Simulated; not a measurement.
# Calculated records

## LiH (Fm-3m): relaxing the cell for a phonon run

It takes space group Fm-3m (No. 225, cubic). Conventional cell: a = 4.007 Å, b = 4.007 Å, c = 4.007 Å, α = 90.00°, β = 90.00°, γ = 90.00°. Nearest to Li lie 6 H at 2.00 Å. Nearest to H lie 6 Li at 2.00 Å. Farther neighbours are not listed.

```xyz
2
Lattice="0.0000 2.0034 2.0034 2.0034 0.0000 2.0034 2.0034 2.0034 0.0000" Properties=species:S:1:pos:R:3 pbc="T T T"
Li    0.0000    0.0000    0.0000
H     2.0034    2.0034    2.0034
```

* method: DFT PBE, scalar-relativistic, plane waves, PAW
* program: unnamed code
* settings of one run: cutoff 420 eV, 12×12×12 k-mesh, fixed occupations
* cost: 3 runs, 1.8 s in all on 4 threads of Arm Neoverse V1, shared host (the runs of this entry)
* notes: The database entry behind the starting cell differs from later determinations by our own check (the deuteride, about 0.2 % short).
* space group after relaxation (within 0.01 Å): Fm-3m
* lattice constant a: 4.007 Å
* lattice constant b: 4.007 Å
* lattice constant c: 4.007 Å
* volume per atom: 8.04 Å³
* gap on the k-mesh: 2.98 eV

The forces vanish by symmetry and the pressure is 0.006 GPa, within the tolerances set. The cell now holds 8.04 Å³/atom. The relaxation keeps the symmetry of its start, so it says nothing on stability against lower symmetry.

[Logs are printed without paths, hosts, clocks, repeated set-up lines and the standing remarks that a program may print on its own settings, such as how far it seeks lower states.]

[Hosts, paths, dates, database ids (printed as entryN), source tags and the programs' standing remarks are cut or masked in the printed files.]
